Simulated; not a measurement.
**Magnetic state of YTiGe from several starts**

Wanted: the moments of YTiGe and the energy of each order that was tried.

Main program and level: unnamed code; LDA; plane-wave spin-polarised DFT, collinear, default PAW files, self-consistent single point.

### 1. Set-up

Symmetry: P4/nmm, No. 129, tetragonal system. The conventional cell has a = 4.049 Å, b = 4.049 Å, c = 7.630 Å, α = 90.00°, β = 90.00°, γ = 90.00°. Y has 5 Ge at 2.94 to 3.06 Å nearest. Nearest to Ti lie 4 Ge at 2.82 Å and 4 Ti at 2.86 Å. Nearest to Ge lie 4 Ti at 2.82 Å and 5 Y at 2.94 to 3.06 Å. Farther neighbours are not listed.

### 2. Run 1 (ferro ++)

A self-consistent run from these starting moments shows which magnetic state they lead to.

All moments start parallel, the simplest order.

input.yaml

```yaml
crystal:
  lattice:
    - [4.049, 0.0, 0.0]
    - [0.0, 4.049, 0.0]
    - [0.0, 0.0, 7.63]
  atoms:
    - { symbol: "Y", position: [0.5, 0.0, 0.658] }
    - { symbol: "Y", position: [0.0, 0.5, 0.342] }
    - { symbol: Ti, position: [0.0, 0.0, 0.0], spin: 1.0 }
    - { symbol: Ti, position: [0.5, 0.5, 0.0], spin: 1.0 }
    - { symbol: Ge, position: [0.5, 0.0, 0.257] }
    - { symbol: Ge, position: [0.0, 0.5, 0.743] }
magnetization:
  spin_polarized: true
kpoints:
  mp_grid: { grid: [10, 10, 6] }
hamiltonian:
  xc: lda
scf:
  occupations: { method: fermi_dirac, width: 0.1 }
  lower_state_search: "off"
checkpoint:
  write: ground.run
  compress: false
  write_wavefunctions: false
  write_every: 100000
```

Run with:

```sh
$ dft run input.yaml --threads 4 --pin off --max-ram 8192MiB --backend cpu --events-out ev --progress --plain --runs-dir out
```

Numbers of over 12 decimals in the logs are rounded to 6 here.

The log of the run:

```text
Engine: dft, x86_64-unknown-linux-gnu
Pseudopotentials: kind: paw
Pseudopotential: Y, paw, valence charge 11, recommended cutoff 420 eV (normal), Y.paw
Pseudopotential: Ti, paw, valence charge 12, recommended cutoff 420 eV (normal), Ti.paw
Pseudopotential: Ge, paw, valence charge 14, recommended cutoff 420 eV (normal), Ge.paw
Functional definition: SPW92
  exchange = slater_x
  correlation = pw_c
Crystal: 6 atoms, lattice volume = 125.089 Å³
Basis set: ecut = 420 eV, 2457 PW (Γ)
Bands: 46, of which v1, the nominal top of the filled ones, is band 37 counted from 1 (36 counted from 0)
Symmetry: 16 space group operations
Space group: P4/nmm (ITA 129), of the structure as read, at distance tolerance 5.0e-5 Å
Magnetic group: BNS 129.411 (UNI 1071), of the structure as read, at distance tolerance 5.0e-5 Å
k-points: 84 of 600
Non-local potential: Y, projectors of the file, l = 0: 3, l = 1: 2, l = 2: 2, l = 3: 1
Non-local potential: Ti, projectors of the file, l = 0: 3, l = 1: 2, l = 2: 3, l = 3: 1
Non-local potential: Ge, projectors of the file, l = 0: 2, l = 1: 2, l = 2: 3, l = 3: 1
PAW form: soft (Blöchl's): semilocal exchange-correlation on the pseudo side does not see the compensation charge
PAW frozen core: Y, regenerated for the run's functional, and the local potential with it (the file was generated under x = pbe(κ = 0.804, μ = 0.219515), c = pbe(β = 0.066725))
PAW frozen core: Ti, regenerated for the run's functional, and the local potential with it (the file was generated under x = pbe(κ = 0.804, μ = 0.219515), c = pbe(β = 0.066725))
PAW frozen core: Ge, regenerated for the run's functional, and the local potential with it (the file was generated under x = pbe(κ = 0.804, μ = 0.219515), c = pbe(β = 0.066725))
PAW one-centre angular grid: Y, 590 points (default); XC on 64 Gauss nodes
PAW one-centre angular grid: Ti, 590 points (default); XC on 64 Gauss nodes
PAW one-centre angular grid: Ge, 590 points (default); XC on 64 Gauss nodes
Initial density: superposition of atomic densities (chi_scale 0.1, normalization cell, long waves kept (reshape's long-wave potential 0.04 eV rms))
Starting moments: Σ|m| = 2 μB on 2 of 6 sites
Initial wavefunctions: pseudopotential atomic-orbital guess
Functional: x = slater, c = lda
SCF iter   1: F=—  HF=-20829.805322 eV  |F-HF|=—  |Δ(HF+E_count)|=         —  Δρ=4.66e-2 (↑2.16e-2 ↓4.66e-2)  dr2=2.79e1  dr2_m=5.46e-1  M=0.749 μB ∫|m|=1.035 μB  β_m=0.30  ethr=3.10e-3  ⟨swp⟩=5.7  Hψ=30594  notcnv=0
preconditioner: auto → Kerker (q_TF=auto, 2.500 Å⁻¹)  [metal: Δε(μ)=0.004 eV  Ē_g=15.506 eV  σ=0.100 eV  W_gap=0.01  n_scr=38 (ndim 8)  ℏωp=24.4 eV  f_vac=0.000  D(μ)=3.60/eV (n_scr^D=28)]
spin=Collinear: Kerker preconditioning applied to the charge; magnetization (m = ρ↑ − ρ↓) channel mixes plain (no charge-response kernel on spin).
SCF iter   2: F=—  HF=-20828.448973 eV  |F-HF|=—  |Δ(HF+E_count)|=    1.36e0  Δρ=2.47e-2 (↑2.47e-2 ↓2.20e-2)  dr2=7.29e0  dr2_m=3.83e-1  M=0.633 μB ∫|m|=0.865 μB  β_m=0.30  ethr=3.10e-3  ⟨swp⟩=3.1  Hψ=12555  notcnv=0  defer=2
SCF iter   3: F=—  HF=-20827.948956 eV  |F-HF|=—  |Δ(HF+E_count)|=   5.00e-1  Δρ=2.04e-2 (↑2.04e-2 ↓1.24e-2)  dr2=1.99e0  dr2_m=2.16e-1  M=0.608 μB ∫|m|=0.811 μB  β_m=0.30  ethr=3.10e-3  ⟨swp⟩=2.2  Hψ=9506  notcnv=0  defer=2
SCF iter   4: F=—  HF=-20827.668024 eV  |F-HF|=—  |Δ(HF+E_count)|=   2.81e-1  Δρ=1.03e-2 (↑1.03e-2 ↓9.85e-3)  dr2=5.13e-2  dr2_m=1.05e-1  M=0.629 μB ∫|m|=0.803 μB  β_m=0.30  ethr=2.69e-3  ⟨swp⟩=2.4  Hψ=11304  notcnv=0
SCF iter   5: F=—  HF=-20827.670928 eV  |F-HF|=—  |Δ(HF+E_count)|=   2.90e-3  Δρ=8.64e-3 (↑6.84e-3 ↓8.64e-3)  dr2=1.93e-2  dr2_m=6.51e-2  M=0.577 μB ∫|m|=0.739 μB  β_m=0.30  ethr=6.94e-5  ⟨swp⟩=1.9  Hψ=9168  notcnv=0
SCF iter   6: F=—  HF=-20827.675379 eV  |F-HF|=—  |Δ(HF+E_count)|=   4.45e-3  Δρ=6.65e-3 (↑6.65e-3 ↓5.62e-3)  dr2=2.50e-2  dr2_m=4.23e-2  M=0.533 μB ∫|m|=0.679 μB  β_m=0.30  ethr=2.60e-5  ⟨swp⟩=2.1  Hψ=15234  notcnv=0
SCF iter   7: F=—  HF=-20827.680976 eV  |F-HF|=—  |Δ(HF+E_count)|=   5.60e-3  Δρ=5.51e-3 (↑4.54e-3 ↓5.51e-3)  dr2=1.41e-2  dr2_m=2.85e-2  M=0.481 μB ∫|m|=0.622 μB  β_m=0.30  ethr=2.60e-5  ⟨swp⟩=2.0  Hψ=8950  notcnv=0
Mixer restart at iter 7: flushing history
spin-set hold released at iteration 7 (site moments contracting): the magnetisation degrees of freedom join the quasi-Newton model from the next iteration; the mixer history was flushed
SCF iter   8: F=—  HF=-20827.684573 eV  |F-HF|=—  |Δ(HF+E_count)|=   3.60e-3  Δρ=4.18e-3 (↑4.18e-3 ↓4.09e-3)  dr2=1.59e-3  dr2_m=1.95e-2  M=0.442 μB ∫|m|=0.573 μB  β_m=0.65  ethr=1.91e-5  ⟨swp⟩=1.4  Hψ=7945  notcnv=0
SCF iter   9: F=—  HF=-20827.695486 eV  |F-HF|=—  |Δ(HF+E_count)|=   1.09e-2  Δρ=3.38e-3 (↑5.73e-4 ↓3.38e-3)  dr2=4.29e-2  dr2_m=3.81e-3  M=0.302 μB ∫|m|=0.400 μB  β_m=0.64  ethr=2.15e-6  ⟨swp⟩=2.3  Hψ=15342  notcnv=0
SCF iter  10: F=—  HF=-20827.696391 eV  |F-HF|=—  |Δ(HF+E_count)|=   9.04e-4  Δρ=1.03e-3 (↑1.03e-3 ↓6.26e-4)  dr2=1.05e-3  dr2_m=7.60e-4  M=0.199 μB ∫|m|=0.266 μB  β_m=0.82  ethr=2.15e-6  ⟨swp⟩=2.2  Hψ=14903  notcnv=0
SCF iter  11: F=—  HF=-20827.698468 eV  |F-HF|=—  |Δ(HF+E_count)|=   2.08e-3  Δρ=4.41e-4 (↑3.70e-4 ↓4.41e-4)  dr2=4.98e-5  dr2_m=1.80e-4  M=0.091 μB ∫|m|=0.126 μB  β_m=0.91  ethr=1.42e-6  ⟨swp⟩=2.0  Hψ=13654  notcnv=0
SCF iter  12: F=—  HF=-20827.699019 eV  |F-HF|=—  |Δ(HF+E_count)|=   5.51e-4  Δρ=1.69e-4 (↑1.34e-4 ↓1.69e-4)  dr2=3.76e-5  dr2_m=1.60e-5  M=0.025 μB ∫|m|=0.037 μB  β_m=0.74  ethr=6.73e-8  ⟨swp⟩=2.7  Hψ=14866  notcnv=0
SCF iter  13: F=—  HF=-20827.699008 eV  |F-HF|=—  |Δ(HF+E_count)|=   1.12e-5  Δρ=4.64e-5 (↑4.64e-5 ↓2.05e-5)  dr2=1.25e-5  dr2_m=9.45e-7  M=0.002 μB ∫|m|=0.006 μB  β_m=0.87  ethr=5.08e-8  ⟨swp⟩=2.0  Hψ=13769  notcnv=0
SCF iter  14: F=—  HF=-20827.699009 eV  |F-HF|=—  |Δ(HF+E_count)|=   1.64e-6  Δρ=3.16e-5 (↑2.46e-5 ↓3.16e-5)  dr2=1.25e-5  dr2_m=7.96e-8  M=-0.002 μB ∫|m|=0.002 μB  β_m=0.73  ethr=1.69e-8  ⟨swp⟩=2.0  Hψ=9361  notcnv=0
iter 15 did not close the SCF: its close was put off for a magnetic moment that had not settled (scf_convergence_deferred on its scf_iter line)
SCF iter  15: F=-20827.699009 eV  HF=-20827.699009 eV  |F-HF|=1.81e-8  |Δ(HF+E_count)|=   4.85e-7  Δρ=3.90e-6 (↑3.90e-6 ↓2.85e-6)  dr2=4.80e-8  dr2_m=6.73e-9  M=-0.000 μB ∫|m|=0.000 μB  β_m=0.86  ethr=1.35e-10  ⟨swp⟩=2.0  Hψ=22307  notcnv=0
iter 16 did not close the SCF: its close was put off for a magnetic moment that had not settled (scf_convergence_deferred on its scf_iter line)
SCF iter  16: F=-20827.699009 eV  HF=-20827.699009 eV  |F-HF|=1.75e-10  |Δ(HF+E_count)|=   9.07e-9  Δρ=8.33e-7 (↑8.33e-7 ↓6.96e-7)  dr2=1.71e-9  dr2_m=4.19e-10  M=-0.000 μB ∫|m|=0.000 μB  β_m=0.93  ethr=6.49e-11  ⟨swp⟩=1.0  Hψ=18540  notcnv=0
SCF iter  17: F=-20827.699009 eV  HF=-20827.699009 eV  |F-HF|=1.46e-11  |Δ(HF+E_count)|=  8.33e-10  Δρ=2.41e-7 (↑2.41e-7 ↓1.85e-7)  dr2=8.89e-11  dr2_m=3.75e-11  M=0.000 μB ∫|m|=0.000 μB  ethr=2.32e-12  ⟨swp⟩=1.0  Hψ=21562  notcnv=0
WARN: the starting moments were not kept: the SCF closed with an absolute magnetisation of 5.5e-5 μB, where they sum to 2 μB in size (2 sites). That is at most 0.1 of that sum. Measured as dr2_m measures the in/out step, that magnetisation stands 3.0e-10 eV from none, at or under the dr2_threshold of 1.0e-7 eV: it is no larger than a step whose dr2_m would equal this threshold. The system may hold no moment; this SCF [...]
SCF 1 converged in 17 iterations: F = -20827.699009 eV  dr2 = 8.89e-11
  greatest PAW one-centre occupation: 0.999 electrons in one spin orbital (limit 2), on the Ti atom at site 3 (counted from 0), in its partial waves of l = 0
SCF converged after 17 iterations
Magnetization: 0.0000 μB (37.0000 up, 37.0000 down)
Absolute magnetization: 0.0001 μB (∫|ρ↑−ρ↓|, with the PAW one-centre terms)
Spin contamination: 0.0000 ħ² per cell (⟨S²⟩ above its minimum at these occupations)
Per-site moments (μB) at R_I (Å): [(-3.3296162890533355e-6, 1.210940), (-3.3296162891603048e-6, 1.210940), (1.4925835035233468e-5, 1.162619), (1.4925835035090494e-5, 1.162619), (3.8239697655914756e-8, 1.162619), (3.8239697729515606e-8, 1.162619)]
Free energy (F): -20827.699009 eV
Harris-Foulkes:  -20827.699009 eV  (|F-HF|=1.46e-11)
Internal energy: -20827.500110 eV  (E = F + TS)
E sigma→0 (E₀):  -20827.599560 eV
Entropy (-TS):   -0.198899 eV (-33.150 meV/atom)
Fermi energy:    11.502587 eV
--- Per-component energies (eV) ---
  E_band       = -732.424358
  E_kinetic    = 1382.691613
  E_local      = -7731.240590  (includes V_loc(G=0)·N_el)
  E_nonlocal   = 975.439060
  E_hartree    = 3253.186937
  E_xc         = -689.772325
  E_vxc        = -774.058512  (∫ρ·V_xc dr)
  E_paw        = -11329.895212  (= ΣΔE_a)
  E_vpaw       = -1091.631078  (= ΣTr[D̂ρ^β])
  E_aug_tail   = 0.000739  (compensation charges beyond the density's cutoff)
  E_ewald      = -6693.038057
  E_core_change = 5.127725  (= ΣΔE_core)
  E_smearing   = -0.198899  (= −TS)
  E_closure    = 0.000000  (closes the sum)
  Σ components = -20827.699009   (vs F -20827.699009, Δ=0.00e0)
```

Wall time 19 s (4 threads of AMD EPYC 7B13 (Zen 3), shared host); peak memory 0.97 GiB; 73 s of CPU time.

The site moment vanishes on all atoms.

The run ends non-magnetic by the rule used here (no moment over 0.15 μB; the largest is 0.000).

### 3. Start 2: antiferro +−

Opposed moments come next; the k mesh has the same density, so that energies compare.

input.yaml, as its differences from that of step 2:

```diff
@@ -9,3 +9,3 @@
     - { symbol: Ti, position: [0.0, 0.0, 0.0], spin: 1.0 }
-    - { symbol: Ti, position: [0.5, 0.5, 0.0], spin: 1.0 }
+    - { symbol: Ti, position: [0.5, 0.5, 0.0], spin: -1.0 }
     - { symbol: Ge, position: [0.5, 0.0, 0.257] }
```

The log of the run:

```text
[...]
Crystal: 6 atoms, lattice volume = 125.089 Å³
Basis set: ecut = 420 eV, 2457 PW (Γ)
Bands: 46, of which v1, the nominal top of the filled ones, is band 37 counted from 1 (36 counted from 0)
Symmetry: 8 space group operations
[...]
k-points: 84 of 600 (time reversal used)
[...]
Starting moments: Σ|m| = 2 μB on 2 of 6 sites
Starting magnetic order: antiferromagnet; an inversion exchanges its spin sublattices: spin-degenerate at every k-point
[...]
SCF iter   1: F=—  HF=-20829.869370 eV  |F-HF|=—  |Δ(HF+E_count)|=         —  Δρ=3.41e-2 (↑3.41e-2 ↓3.41e-2)  dr2=2.85e1  dr2_m=3.37e-1  M=0.000 μB ∫|m|=1.271 μB  β_m=0.30  ethr=3.10e-3  ⟨swp⟩=5.7  Hψ=30938  notcnv=0
[...]
SCF iter  17: F=-20827.699009 eV  HF=-20827.699009 eV  |F-HF|=2.46e-9  |Δ(HF+E_count)|=   2.59e-9  Δρ=4.11e-7 (↑3.47e-7 ↓4.11e-7)  dr2=2.75e-9  dr2_m=1.34e-11  M=-0.000 μB ∫|m|=0.000 μB  ethr=8.41e-11  ⟨swp⟩=1.0  Hψ=16168  notcnv=0
[...]
SCF 1 converged in 17 iterations: F = -20827.699009 eV  dr2 = 2.75e-9
[...]
SCF converged after 17 iterations
Magnetization: -0.0000 μB (37.0000 up, 37.0000 down)
Absolute magnetization: 0.0000 μB (∫|ρ↑−ρ↓|, with the PAW one-centre terms)
[...]
Per-site moments (μB) at R_I (Å): [(1.6591550118008374e-7, 1.210940), (1.6591550111907566e-7, 1.210940), (1.5233561878997875e-6, 1.162619), (-2.1947575205386166e-6, 1.162619), (-1.1532439617074848e-7, 1.162619), (-1.1532439639805227e-7, 1.162619)]
Free energy (F): -20827.699009 eV
[...]
Internal energy: -20827.500110 eV  (E = F + TS)
E sigma→0 (E₀):  -20827.599559 eV
Entropy (-TS):   -0.198899 eV (-33.150 meV/atom)
Fermi energy:    11.502590 eV
[...]
```

Run time: 31 s. Hardware: 4 threads; peak memory 0.93 GiB.

The site moment vanishes on all atoms.

The run ends non-magnetic by the rule used here (no moment over 0.15 μB; the largest is 0.000).

### 4. Results

| Property | Result |
| --- | --- |
| lowest state found | non-magnetic |
| starts that kept a moment | 0 of 2 |

**Reading.** None of the 2 starts keeps a moment, so these runs find no magnetism at this level; orders in larger cells may still exist. The runs' energies spread over under 0.001 meV an atom.

Caveats: Only free energies at a smearing of 0.1 eV are compared; with states at the Fermi level the differences shift at zero width. Only the starts of this study were tried, which is no proof of the ground state: further patterns and wavevectors are not in the ranking. The cell is a database entry; whether it is the phase that this substance takes at low temperature was not checked, so the results belong to this structure alone. The program's own search for lower states was off in the run that this rests on.

[Logs and program files are shortened in this print: banners, set-up blocks, solver, clock and traceback lines can be left out without a mark of their own.]

[Logs are printed without paths, hosts, clocks, repeated set-up lines and the standing remarks that a program may print on its own settings, such as how far it seeks lower states.]

[Hosts, paths, dates, database ids (printed as entryN), source tags and the programs' standing remarks are cut or masked in the printed files.]

[Where a cell is said to come from a database of computed structures, the database is the Materials Project.]
